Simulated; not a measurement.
## Se_N (+1) in a 126-atom cell of Si3N4 (P6_3/m)

How does the lattice of Si3N4 (P6_3/m) respond to Se_N at charge +1, and which states lie at the filling edge? The model is a cell of 126 host atoms with 1 N taken out and 1 Se put in.

Main program and level: unnamed code; plane-wave PAW DFT, PBEsol; relaxation and single points of a defect supercell at fixed charge in a uniform background.

## Step 1: Set-up

The cell holds 126 atoms: 54 Si, 71 N and 1 Se. Cell: a = 13.206 Å, b = 13.206 Å, c = 8.731 Å, α = 90.0°, β = 90.0°, γ = 120.0°. It derives from Si3N4 (space group P6_3/m). Nearest the centre at fractional (0.576, 0.453, 0.583): Se83 at 0.00 Å, Si101 at 1.74 Å, Si59 at 1.74 Å, Si56 at 1.74 Å, N62 at 2.78 Å, N123 at 2.82 Å, N81 at 2.82 Å, N116 at 2.82 Å. The cell carries charge +1.

Known beforehand: the electronic dielectric constant, (4.29, 4.29, 4.37), and the static one, (8.29, 8.29, 8.25), from a response run on this crystal (DFPT, PBEsol) at that run's own cell.

The cell's shortest repeat is 8.7 Å.

## Step 2: Geometry, PBEsol

Each atom starts 0.05 Å or so off its site in a random direction: a symmetric start keeps its symmetry, and would miss off-centre moves and Jahn–Teller distortions. Forces are taken at one point at (¼, ¼, ¼). The cell holds 1 electron fewer than the neutral one, with a uniform background that keeps it neutral on the whole.

qp1.relax/input.yaml

```yaml
crystal:
  lattice:
    - [11.43668588, 6.60297367, 0.0]
    - [-11.43668588, 6.60297367, 0.0]
    - [0.0, 0.0, 8.73076733]
  atoms:
    - { symbol: Si, position: [0.01950046, 0.80655545, 0.25] }
    - { symbol: Si, position: [0.3528338, 0.47322211, 0.25] }
    - { symbol: Si, position: [0.68616713, 0.13988878, 0.25] }
    - { symbol: Si, position: [0.21294502, 0.01950046, 0.08333333] }
    - { symbol: Si, position: [0.54627835, 0.68616713, 0.08333333] }
    - { symbol: Si, position: [0.87961168, 0.3528338, 0.08333333] }
    - { symbol: Si, position: [0.13988878, 0.45372165, 0.08333333] }
    - { symbol: Si, position: [0.47322211, 0.12038832, 0.08333333] }
    - { symbol: Si, position: [0.80655545, 0.78705498, 0.08333333] }
    - { symbol: Si, position: [0.19344455, 0.21294502, 0.25] }
    - { symbol: Si, position: [0.52677789, 0.87961168, 0.25] }
    - { symbol: Si, position: [0.86011122, 0.54627835, 0.25] }
    - { symbol: Si, position: [0.12038832, 0.6471662, 0.25] }
    - { symbol: Si, position: [0.45372165, 0.31383287, 0.25] }
    - { symbol: Si, position: [0.78705498, 0.98049954, 0.25] }
    - { symbol: Si, position: [0.31383287, 0.86011122, 0.08333333] }
    - { symbol: Si, position: [0.6471662, 0.52677789, 0.08333333] }
    - { symbol: Si, position: [0.98049954, 0.19344455, 0.08333333] }
    - { symbol: "N", position: [0.0, 0.66666667, 0.25] }
    - { symbol: "N", position: [0.33333333, 0.33333333, 0.25] }
    - { symbol: "N", position: [0.66666667, 0.0, 0.25] }
    - { symbol: "N", position: [0.0, 0.33333333, 0.08333333] }
    - { symbol: "N", position: [0.33333333, 0.0, 0.08333333] }
    - { symbol: "N", position: [0.66666667, 0.66666667, 0.08333333] }
    - { symbol: "N", position: [0.21345843, 0.45653274, 0.25] }
    - { symbol: "N", position: [0.54679176, 0.12319941, 0.25] }
    - { symbol: "N", position: [0.8801251, 0.78986608, 0.25] }
    - { symbol: "N", position: [0.09025902, 0.8801251, 0.08333333] }
    - { symbol: "N", position: [0.42359235, 0.54679176, 0.08333333] }
    - { symbol: "N", position: [0.75692569, 0.21345843, 0.08333333] }
    - { symbol: "N", position: [0.12319941, 0.57640765, 0.08333333] }
    - { symbol: "N", position: [0.45653274, 0.24307431, 0.08333333] }
    - { symbol: "N", position: [0.78986608, 0.90974098, 0.08333333] }
    - { symbol: "N", position: [0.21013392, 0.09025902, 0.25] }
    - { symbol: "N", position: [0.54346726, 0.75692569, 0.25] }
    - { symbol: "N", position: [0.87680059, 0.42359235, 0.25] }
    - { symbol: "N", position: [0.1198749, 0.21013392, 0.08333333] }
    - { symbol: "N", position: [0.45320824, 0.87680059, 0.08333333] }
    - { symbol: "N", position: [0.78654157, 0.54346726, 0.08333333] }
    - { symbol: "N", position: [0.24307431, 0.78654157, 0.25] }
    - { symbol: "N", position: [0.57640765, 0.45320824, 0.25] }
    - { symbol: "N", position: [0.90974098, 0.1198749, 0.25] }
    - { symbol: Si, position: [0.01950046, 0.80655545, 0.58333333] }
    - { symbol: Si, position: [0.3528338, 0.47322211, 0.58333333] }
    - { symbol: Si, position: [0.68616713, 0.13988878, 0.58333333] }
    - { symbol: Si, position: [0.21294502, 0.01950046, 0.41666667] }
    - { symbol: Si, position: [0.54627835, 0.68616713, 0.41666667] }
    - { symbol: Si, position: [0.87961168, 0.3528338, 0.41666667] }
    - { symbol: Si, position: [0.13988878, 0.45372165, 0.41666667] }
    - { symbol: Si, position: [0.47322211, 0.12038832, 0.41666667] }
    - { symbol: Si, position: [0.80655545, 0.78705498, 0.41666667] }
    - { symbol: Si, position: [0.19344455, 0.21294502, 0.58333333] }
    - { symbol: Si, position: [0.52677789, 0.87961168, 0.58333333] }
    - { symbol: Si, position: [0.86011122, 0.54627835, 0.58333333] }
    - { symbol: Si, position: [0.12038832, 0.6471662, 0.58333333] }
    - { symbol: Si, position: [0.45372165, 0.31383287, 0.58333333] }
    - { symbol: Si, position: [0.78705498, 0.98049954, 0.58333333] }
    - { symbol: Si, position: [0.31383287, 0.86011122, 0.41666667] }
    - { symbol: Si, position: [0.6471662, 0.52677789, 0.41666667] }
    - { symbol: Si, position: [0.98049954, 0.19344455, 0.41666667] }
    - { symbol: "N", position: [0.0, 0.66666667, 0.58333333] }
    - { symbol: "N", position: [0.33333333, 0.33333333, 0.58333333] }
    - { symbol: "N", position: [0.66666667, 0.0, 0.58333333] }
    - { symbol: "N", position: [0.0, 0.33333333, 0.41666667] }
    - { symbol: "N", position: [0.33333333, 0.0, 0.41666667] }
    - { symbol: "N", position: [0.66666667, 0.66666667, 0.41666667] }
    - { symbol: "N", position: [0.21345843, 0.45653274, 0.58333333] }
    - { symbol: "N", position: [0.54679176, 0.12319941, 0.58333333] }
    - { symbol: "N", position: [0.8801251, 0.78986608, 0.58333333] }
    - { symbol: "N", position: [0.09025902, 0.8801251, 0.41666667] }
    - { symbol: "N", position: [0.42359235, 0.54679176, 0.41666667] }
    - { symbol: "N", position: [0.75692569, 0.21345843, 0.41666667] }
    - { symbol: "N", position: [0.12319941, 0.57640765, 0.41666667] }
    - { symbol: "N", position: [0.45653274, 0.24307431, 0.41666667] }
    - { symbol: "N", position: [0.78986608, 0.90974098, 0.41666667] }
    - { symbol: "N", position: [0.21013392, 0.09025902, 0.58333333] }
    - { symbol: "N", position: [0.54346726, 0.75692569, 0.58333333] }
    - { symbol: "N", position: [0.87680059, 0.42359235, 0.58333333] }
    - { symbol: "N", position: [0.1198749, 0.21013392, 0.41666667] }
    - { symbol: "N", position: [0.45320824, 0.87680059, 0.41666667] }
    - { symbol: "N", position: [0.78654157, 0.54346726, 0.41666667] }
    - { symbol: "N", position: [0.24307431, 0.78654157, 0.58333333] }
    - { symbol: Se, position: [0.57640765, 0.45320824, 0.58333333] }
    - { symbol: "N", position: [0.90974098, 0.1198749, 0.58333333] }
    - { symbol: Si, position: [0.01950046, 0.80655545, 0.91666667] }
    - { symbol: Si, position: [0.3528338, 0.47322211, 0.91666667] }
    - { symbol: Si, position: [0.68616713, 0.13988878, 0.91666667] }
    - { symbol: Si, position: [0.21294502, 0.01950046, 0.75] }
    - { symbol: Si, position: [0.54627835, 0.68616713, 0.75] }
    - { symbol: Si, position: [0.87961168, 0.3528338, 0.75] }
    - { symbol: Si, position: [0.13988878, 0.45372165, 0.75] }
    - { symbol: Si, position: [0.47322211, 0.12038832, 0.75] }
    - { symbol: Si, position: [0.80655545, 0.78705498, 0.75] }
    - { symbol: Si, position: [0.19344455, 0.21294502, 0.91666667] }
    - { symbol: Si, position: [0.52677789, 0.87961168, 0.91666667] }
    - { symbol: Si, position: [0.86011122, 0.54627835, 0.91666667] }
    - { symbol: Si, position: [0.12038832, 0.6471662, 0.91666667] }
    - { symbol: Si, position: [0.45372165, 0.31383287, 0.91666667] }
    - { symbol: Si, position: [0.78705498, 0.98049954, 0.91666667] }
    - { symbol: Si, position: [0.31383287, 0.86011122, 0.75] }
    - { symbol: Si, position: [0.6471662, 0.52677789, 0.75] }
    - { symbol: Si, position: [0.98049954, 0.19344455, 0.75] }
    - { symbol: "N", position: [0.0, 0.66666667, 0.91666667] }
    - { symbol: "N", position: [0.33333333, 0.33333333, 0.91666667] }
    - { symbol: "N", position: [0.66666667, 0.0, 0.91666667] }
    - { symbol: "N", position: [0.0, 0.33333333, 0.75] }
    - { symbol: "N", position: [0.33333333, 0.0, 0.75] }
    - { symbol: "N", position: [0.66666667, 0.66666667, 0.75] }
    - { symbol: "N", position: [0.21345843, 0.45653274, 0.91666667] }
    - { symbol: "N", position: [0.54679176, 0.12319941, 0.91666667] }
    - { symbol: "N", position: [0.8801251, 0.78986608, 0.91666667] }
    - { symbol: "N", position: [0.09025902, 0.8801251, 0.75] }
    - { symbol: "N", position: [0.42359235, 0.54679176, 0.75] }
    - { symbol: "N", position: [0.75692569, 0.21345843, 0.75] }
    - { symbol: "N", position: [0.12319941, 0.57640765, 0.75] }
    - { symbol: "N", position: [0.45653274, 0.24307431, 0.75] }
    - { symbol: "N", position: [0.78986608, 0.90974098, 0.75] }
    - { symbol: "N", position: [0.21013392, 0.09025902, 0.91666667] }
    - { symbol: "N", position: [0.54346726, 0.75692569, 0.91666667] }
    - { symbol: "N", position: [0.87680059, 0.42359235, 0.91666667] }
    - { symbol: "N", position: [0.1198749, 0.21013392, 0.75] }
    - { symbol: "N", position: [0.45320824, 0.87680059, 0.75] }
    - { symbol: "N", position: [0.78654157, 0.54346726, 0.75] }
    - { symbol: "N", position: [0.24307431, 0.78654157, 0.91666667] }
    - { symbol: "N", position: [0.57640765, 0.45320824, 0.91666667] }
    - { symbol: "N", position: [0.90974098, 0.1198749, 0.91666667] }
  host:
    repeats: [1, 1, 3]
    atoms:
      - { symbol: Si, position: [0.01950046, 0.80655545, 0.75] }
      - { symbol: Si, position: [0.3528338, 0.47322211, 0.75] }
      # ... 40 more atoms of the perfect host
total_charge: 1
basis:
  ecutwfc: 420
  xc_grid: 2
hamiltonian:
  xc: pbesol
  pseudopotentials: { kind: paw, paw: { folder: soft_1 }, xc_functional: pbe }
kpoints:
  mp_grid: { grid: [1, 1, 1], shift: [0.25, 0.25, 0.25] }
scf:
  occupations: { method: fixed }
  max_iter: 80
output:
  forces: true
  charged_corrections:
    epsilon: [4.29, 4.29, 4.37]
    static_epsilon: [8.29, 8.29, 8.25]
    defect_position: [0.576408, 0.453208, 0.583333]
relax:
  f_tol: 0.02
  max_steps: 80
  random_displacement: { amplitude: 0.05, seed: 2010 }
checkpoint:
  write: "../qp1.relax.run"
  compress: false
  write_wavefunctions: true
  write_every: 100000
```

Run with:

```sh
dft run input.yaml --threads 4 --pin off --max-ram 15073MiB --backend cpu --events-out ev --progress --plain --runs-dir out
```

Numbers of over 12 decimals in the logs are rounded to 6 here.

Output:

```text
[... repeated set-up lines and file paths are left out, and long positions are rounded to six places ...]
Engine: dft, aarch64-unknown-linux-gnu
Pseudopotentials: kind: paw
Pseudopotential: Si, paw, valence charge 4, recommended cutoff 420 eV (normal), soft_1/Si.paw
Pseudopotential: N, paw, valence charge 5, recommended cutoff 420 eV (normal), soft_1/N.paw
Pseudopotential: Se, paw, valence charge 16, recommended cutoff 420 eV (normal), soft_1/Se.paw
Functional definition: PBEsol
  exchange = pbesol_x
  correlation = pbesol_c
Crystal: 126 atoms, lattice volume = 1318.628 Å³
Basis set: ecut = 420 eV, 25805 PW (Γ), exchange–correlation on 180×180×120 points (8 copies of the dense FFT grid, shifted against one another)
Bands: 419, of which v1, the nominal top of the filled ones, is band 293 counted from 1 (292 counted from 0)
Symmetry: 1 space group operations
k-points: 1
Non-local potential: Si, projectors of the file, l = 0: 2, l = 1: 2, l = 2: 1
Non-local potential: N, projectors of the file, l = 0: 2, l = 1: 2, l = 2: 1
Non-local potential: Se, projectors of the file, l = 0: 2, l = 1: 2, l = 2: 3, l = 3: 1
PAW form: soft (Blöchl's): semilocal exchange-correlation on the pseudo side does not see the compensation charge
PAW frozen core: Si, regenerated for the run's functional, and the local potential with it (the file was generated under x = pbe(κ = 0.804, μ = 0.219515), c = pbe(β = 0.066725))
PAW frozen core: N, regenerated for the run's functional, and the local potential with it (the file was generated under x = pbe(κ = 0.804, μ = 0.219515), c = pbe(β = 0.066725))
PAW frozen core: Se, regenerated for the run's functional, and the local potential with it (the file was generated under x = pbe(κ = 0.804, μ = 0.219515), c = pbe(β = 0.066725))
PAW one-centre angular grid: Si, 110 points (default); XC on 64 Gauss nodes
PAW one-centre angular grid: N, 110 points (default); XC on 64 Gauss nodes
PAW one-centre angular grid: Se, 590 points (default); XC on 64 Gauss nodes
Initial density: superposition of atomic densities (chi_scale 0.1, normalization cell, long waves kept (reshape's long-wave potential 0.17 eV rms))
Initial wavefunctions: pseudopotential atomic-orbital guess
Functional: x = pbesol(κ = 0.804, μ = 0.123457), c = pbesol(β = 0.046)
SCF iter   1: F=—  HF=-66097.189119 eV  |F-HF|=—  |Δ(HF+E_count)|=         —  Δρ=1.49e-1  dr2=3.08e2  ethr=3.10e-3  ⟨swp⟩=7.0  Hψ=1652  notcnv=0  defer=124
preconditioner: auto → Resta (q_TF=auto, 2.383 Å⁻¹)  ε∞=3.6  [insulator: Δε(μ)=4.271 eV  Ē_g=15.365 eV  n_scr=282 (ndim 8)  ℏωp=24.5 eV  f_vac=0.010  ε∞_Penn≈3.6]
SCF iter   2: F=—  HF=-66003.424483 eV  |F-HF|=—  |Δ(HF+E_count)|=    9.38e1  Δρ=4.88e-2  dr2=1.83e1  ethr=3.10e-3  ⟨swp⟩=4.0  Hψ=938  notcnv=0  defer=123
SCF iter   3: F=—  HF=-65999.877786 eV  |F-HF|=—  |Δ(HF+E_count)|=    3.55e0  Δρ=2.38e-2  dr2=4.25e0  ethr=3.10e-3  ⟨swp⟩=2.0  Hψ=299  notcnv=0  defer=124
SCF iter   4: F=—  HF=-65999.221804 eV  |F-HF|=—  |Δ(HF+E_count)|=   6.56e-1  Δρ=2.68e-3  dr2=9.92e-2  ethr=7.25e-4  ⟨swp⟩=3.0  Hψ=588  notcnv=0  defer=124
SCF iter   5: F=—  HF=-65999.242966 eV  |F-HF|=—  |Δ(HF+E_count)|=   2.12e-2  Δρ=1.39e-3  dr2=2.93e-2  ethr=1.69e-5  ⟨swp⟩=3.0  Hψ=594  notcnv=0  defer=124
SCF iter   6: F=—  HF=-65999.252219 eV  |F-HF|=—  |Δ(HF+E_count)|=   9.25e-3  Δρ=3.31e-4  dr2=2.29e-3  ethr=5.00e-6  ⟨swp⟩=3.0  Hψ=594  notcnv=0  defer=124
SCF iter   7: F=—  HF=-65999.254166 eV  |F-HF|=—  |Δ(HF+E_count)|=   1.95e-3  Δρ=1.57e-4  dr2=4.42e-4  ethr=3.91e-7  ⟨swp⟩=2.0  Hψ=714  notcnv=0  defer=124
SCF iter   8: F=—  HF=-65999.254598 eV  |F-HF|=—  |Δ(HF+E_count)|=   4.32e-4  Δρ=8.19e-5  dr2=1.01e-4  ethr=7.55e-8  ⟨swp⟩=2.0  Hψ=592  notcnv=0  defer=124
SCF iter   9: F=-65999.254662 eV  HF=-65999.254654 eV  |F-HF|=8.03e-6  |Δ(HF+E_count)|=   5.56e-5  Δρ=1.66e-5  dr2=4.66e-6  ethr=1.71e-9  ⟨swp⟩=3.0  Hψ=1522  notcnv=0
SCF 1 converged in 9 iterations: F = -65999.254662 eV  dr2 = 4.66e-6
  greatest PAW one-centre occupation: 1.000 electrons in one spin orbital (limit 2), on the Se atom at site 82 (counted from 0), in its partial waves of l = 2
relax step   1: F+E_penalty+E_count = -65999.25466202 eV  Δ(F+E_penalty+E_count) = +0.000e0 eV  max|allowed force component| = 2.488e1 eV/Å  Δτ_max = 0.0000 Å  (9 SCF iters, dr2 threshold 1.00e-5 eV, accepted)
[...]
relax step   2: F+E_penalty+E_count = -66009.52314729 eV  Δ(F+E_penalty+E_count) = -1.027e1 eV  max|allowed force component| = 7.958e0 eV/Å  Δτ_max = 0.1949 Å  (6 SCF iters, dr2 threshold 1.00e-4 eV, accepted)
relax step   3: F+E_penalty+E_count = -66013.85050549 eV  Δ(F+E_penalty+E_count) = -4.327e0 eV  max|allowed force component| = 2.397e0 eV/Å  Δτ_max = 0.1949 Å  (6 SCF iters, dr2 threshold 1.00e-4 eV, accepted)
relax step   4: F+E_penalty+E_count = -66014.61625764 eV  Δ(F+E_penalty+E_count) = -7.658e-1 eV  max|allowed force component| = 1.291e0 eV/Å  Δτ_max = 0.2000 Å  (5 SCF iters, dr2 threshold 1.00e-4 eV, accepted)
relax step   5: F+E_penalty+E_count = -66014.93449640 eV  Δ(F+E_penalty+E_count) = -3.182e-1 eV  max|allowed force component| = 6.415e-1 eV/Å  Δτ_max = 0.1970 Å  (5 SCF iters, dr2 threshold 1.00e-4 eV, accepted)
relax step   6: F+E_penalty+E_count = -66015.11893212 eV  Δ(F+E_penalty+E_count) = -1.844e-1 eV  max|allowed force component| = 4.275e-1 eV/Å  Δτ_max = 0.1960 Å  (5 SCF iters, dr2 threshold 1.00e-4 eV, accepted)
relax step   7: F+E_penalty+E_count = -66015.20880462 eV  Δ(F+E_penalty+E_count) = -8.987e-2 eV  max|allowed force component| = 2.878e-1 eV/Å  Δτ_max = 0.1145 Å  (5 SCF iters, dr2 threshold 4.52e-5 eV, accepted)
relax step   8: F+E_penalty+E_count = -66015.20538453 eV  Δ(F+E_penalty+E_count) = +3.420e-3 eV  max|allowed force component| = 3.014e-1 eV/Å  Δτ_max = 0.0592 Å  (5 SCF iters, dr2 threshold 3.68e-5 eV, rejected (line search))
relax step   9: F+E_penalty+E_count = -66015.21677846 eV  Δ(F+E_penalty+E_count) = -7.974e-3 eV  max|allowed force component| = 3.776e-1 eV/Å  Δτ_max = 0.0259 Å  (8 SCF iters, accepted)
relax step  10: F+E_penalty+E_count = -66015.22147601 eV  Δ(F+E_penalty+E_count) = -4.698e-3 eV  max|allowed force component| = 1.011e-1 eV/Å  Δτ_max = 0.0387 Å  (4 SCF iters, dr2 threshold 6.46e-5 eV, accepted)
relax step  11: F+E_penalty+E_count = -66015.22430464 eV  Δ(F+E_penalty+E_count) = -2.829e-3 eV  max|allowed force component| = 1.820e-2 eV/Å  Δτ_max = 0.0091 Å  (5 SCF iters, dr2 threshold 7.34e-7 eV, accepted)
[...]
relax step  12: F+E_penalty+E_count = -66015.22430474 eV  Δ(F+E_penalty+E_count) = -9.988e-8 eV  max|allowed force component| = 1.820e-2 eV/Å  Δτ_max = 0.0000 Å  (3 SCF iters, accepted)
NSCF: frozen V_eff on 1 k-points
the band table was solved once a step of the walk had ended and its energy, with any forces and stress, was formed, with the checks that follow a solve (2148 applications of the Hamiltonian). They found nothing against the state; [...]
SCF converged after 3 iterations
Free energy (F): -66015.224305 eV
Harris-Foulkes:  -66015.224305 eV  (|F-HF|=4.54e-9)
Internal energy: -66015.224305 eV  (E = F + TS)
E sigma→0 (E₀):  -66015.224305 eV
Fermi energy:    8.086262 eV
--- Per-component energies (eV) ---
  E_band       = 179.501096
  E_kinetic    = 11936.723730
  E_local      = -20877.754849  (includes V_loc(G=0)·N_el)
  E_nonlocal   = 3283.917671
  E_hartree    = 7873.108647
  E_xc         = -7397.597737
  E_vxc        = -8144.374156  (∫ρ·V_xc dr)
  E_paw        = -37757.257980  (= ΣΔE_a)
  E_vpaw       = -1765.291394  (= ΣTr[D̂ρ^β])
  E_aug_tail   = 0.063274  (compensation charges beyond the density's cutoff)
  E_ewald      = -23081.134807
  E_core_change = 4.707745  (= ΣΔE_core)
  E_smearing   = -0.000000  (= −TS)
  E_closure    = 0.000000  (closes the sum)
  E_deformation_potential = 16.439081  (in the stress; not in F)
  Σ components = -66015.224305   (vs F -66015.224305, Δ=0.00e0)
--- Forces (eV/Å), atoms counted from 1 ---
  atom   1  Si    -0.00784217    -0.00250397     0.00090417
  atom   2  Si     0.00108947     0.00431955    -0.00015867
  [... 53 atoms left out ...]
  atom  56  Si    -0.00152317     0.00350536    -0.00036842
  [... 2 atoms left out ...]
  atom  59  Si     0.00583571     0.00772854    -0.00217516
  [... 2 atoms left out ...]
  atom  62  N     -0.01350734     0.01314627    -0.00013378
  [... 11 atoms left out ...]
  atom  74  N     -0.00335990    -0.00445664    -0.01775289
  [... 6 atoms left out ...]
  atom  81  N      0.00208185     0.00683602    -0.00896851
  [... 1 atom left out ...]
  atom  83  Se    -0.00191068    -0.01040974     0.00006340
  [... 17 atoms left out ...]
  atom 101  Si     0.00476185     0.00803026     0.00272097
  [... 6 atoms left out ...]
  atom 108  N     -0.00887502     0.00182698    -0.00246602
  [... 7 atoms left out ...]
  atom 116  N     -0.00338802    -0.00364138     0.01819623
  [... 6 atoms left out ...]
  atom 123  N      0.00264100     0.00754733     0.00935030
  [... 3 atoms left out ...]
  max |Σ_I F_I| component: 2.63e-5 eV/Å
--- Charged-cell corrections in eV (Makov–Payne, q = +1.000 e, ε = [8.290, 8.290, 8.250]) ---
  F (periodic)     = -66015.224305  (uncorrected; the corrections below are reported, never added to it)
  E_corr1          = +0.218289  (monopole, q²α_M/2ε̄L, of the cell on which ε is isotropic)
  F Makov-Payne    = -66015.006015  (F + E_corr1; no measured alignment; for a localised charge, not one spread in a band: unchecked)
  no potential alignment in this run, which stands beside a crystal: run the host's input off dft write-host-input, and read the two finished runs by dft place-levels (neither reads a slab, a wire or a sheet, whose cell leaves a vacuum)
--- Band table (eV) ---
  k-point 0: bands = ["-38.5831", "-38.5735", "-38.4846", "-38.4699", [... 411 left out ...] "17.2448", "17.2730", "17.3061", "17.3336"]
--- Relaxed structure (12 steps of the walk, 11 accepted, 0 SCFs on fresh bases) ---
  F+E_penalty+E_count = -66015.22430474 eV   max|allowed force component| = 1.820e-2 eV/Å
  atoms:
    - { symbol: Si, position: [0.021712, 0.810010, 0.250198] }
    - { symbol: Si, position: [0.352363, 0.472600, 0.250142] }
    [... 53 atoms left out ...]
    - { symbol: Si, position: [0.392964, 0.254142, 0.583395] }
    [... 2 atoms left out ...]
    - { symbol: Si, position: [0.657732, 0.535911, 0.398746] }
    [... 2 atoms left out ...]
    - { symbol: N, position: [0.319742, 0.328715, 0.583423] }
    [... 11 atoms left out ...]
    - { symbol: N, position: [0.437267, 0.224980, 0.408252] }
    [... 6 atoms left out ...]
    - { symbol: N, position: [0.797616, 0.557193, 0.411906] }
    [... 1 atom left out ...]
    - { symbol: Se, position: [0.588330, 0.405788, 0.583373] }
    [... 17 atoms left out ...]
    - { symbol: Si, position: [0.657725, 0.535905, 0.767998] }
    [... 6 atoms left out ...]
    - { symbol: N, position: [0.668084, 0.669388, 0.750896] }
    [... 7 atoms left out ...]
    - { symbol: N, position: [0.437257, 0.224974, 0.758532] }
    [... 6 atoms left out ...]
    - { symbol: N, position: [0.797614, 0.557205, 0.754855] }
    [... 3 atoms left out ...]
```

Wall time 5.8 min (4 threads of Arm Neoverse V1, shared host); peak memory 3.1 GiB.

[end of part 1 of 2]

[Logs are printed without paths, hosts, clocks, repeated set-up lines and the standing remarks that a program may print on its own settings, such as how far it seeks lower states.]

[Hosts, paths, dates, database ids (printed as entryN), source tags and the programs' standing remarks are cut or masked in the printed files.]

[A defect's name tells the site on which it was built; relaxed atoms can leave that site.]

[For some hosts the program warned that the k-mesh of the response run may be too coarse for force constants and the static dielectric constant; such warnings are not shown here.]
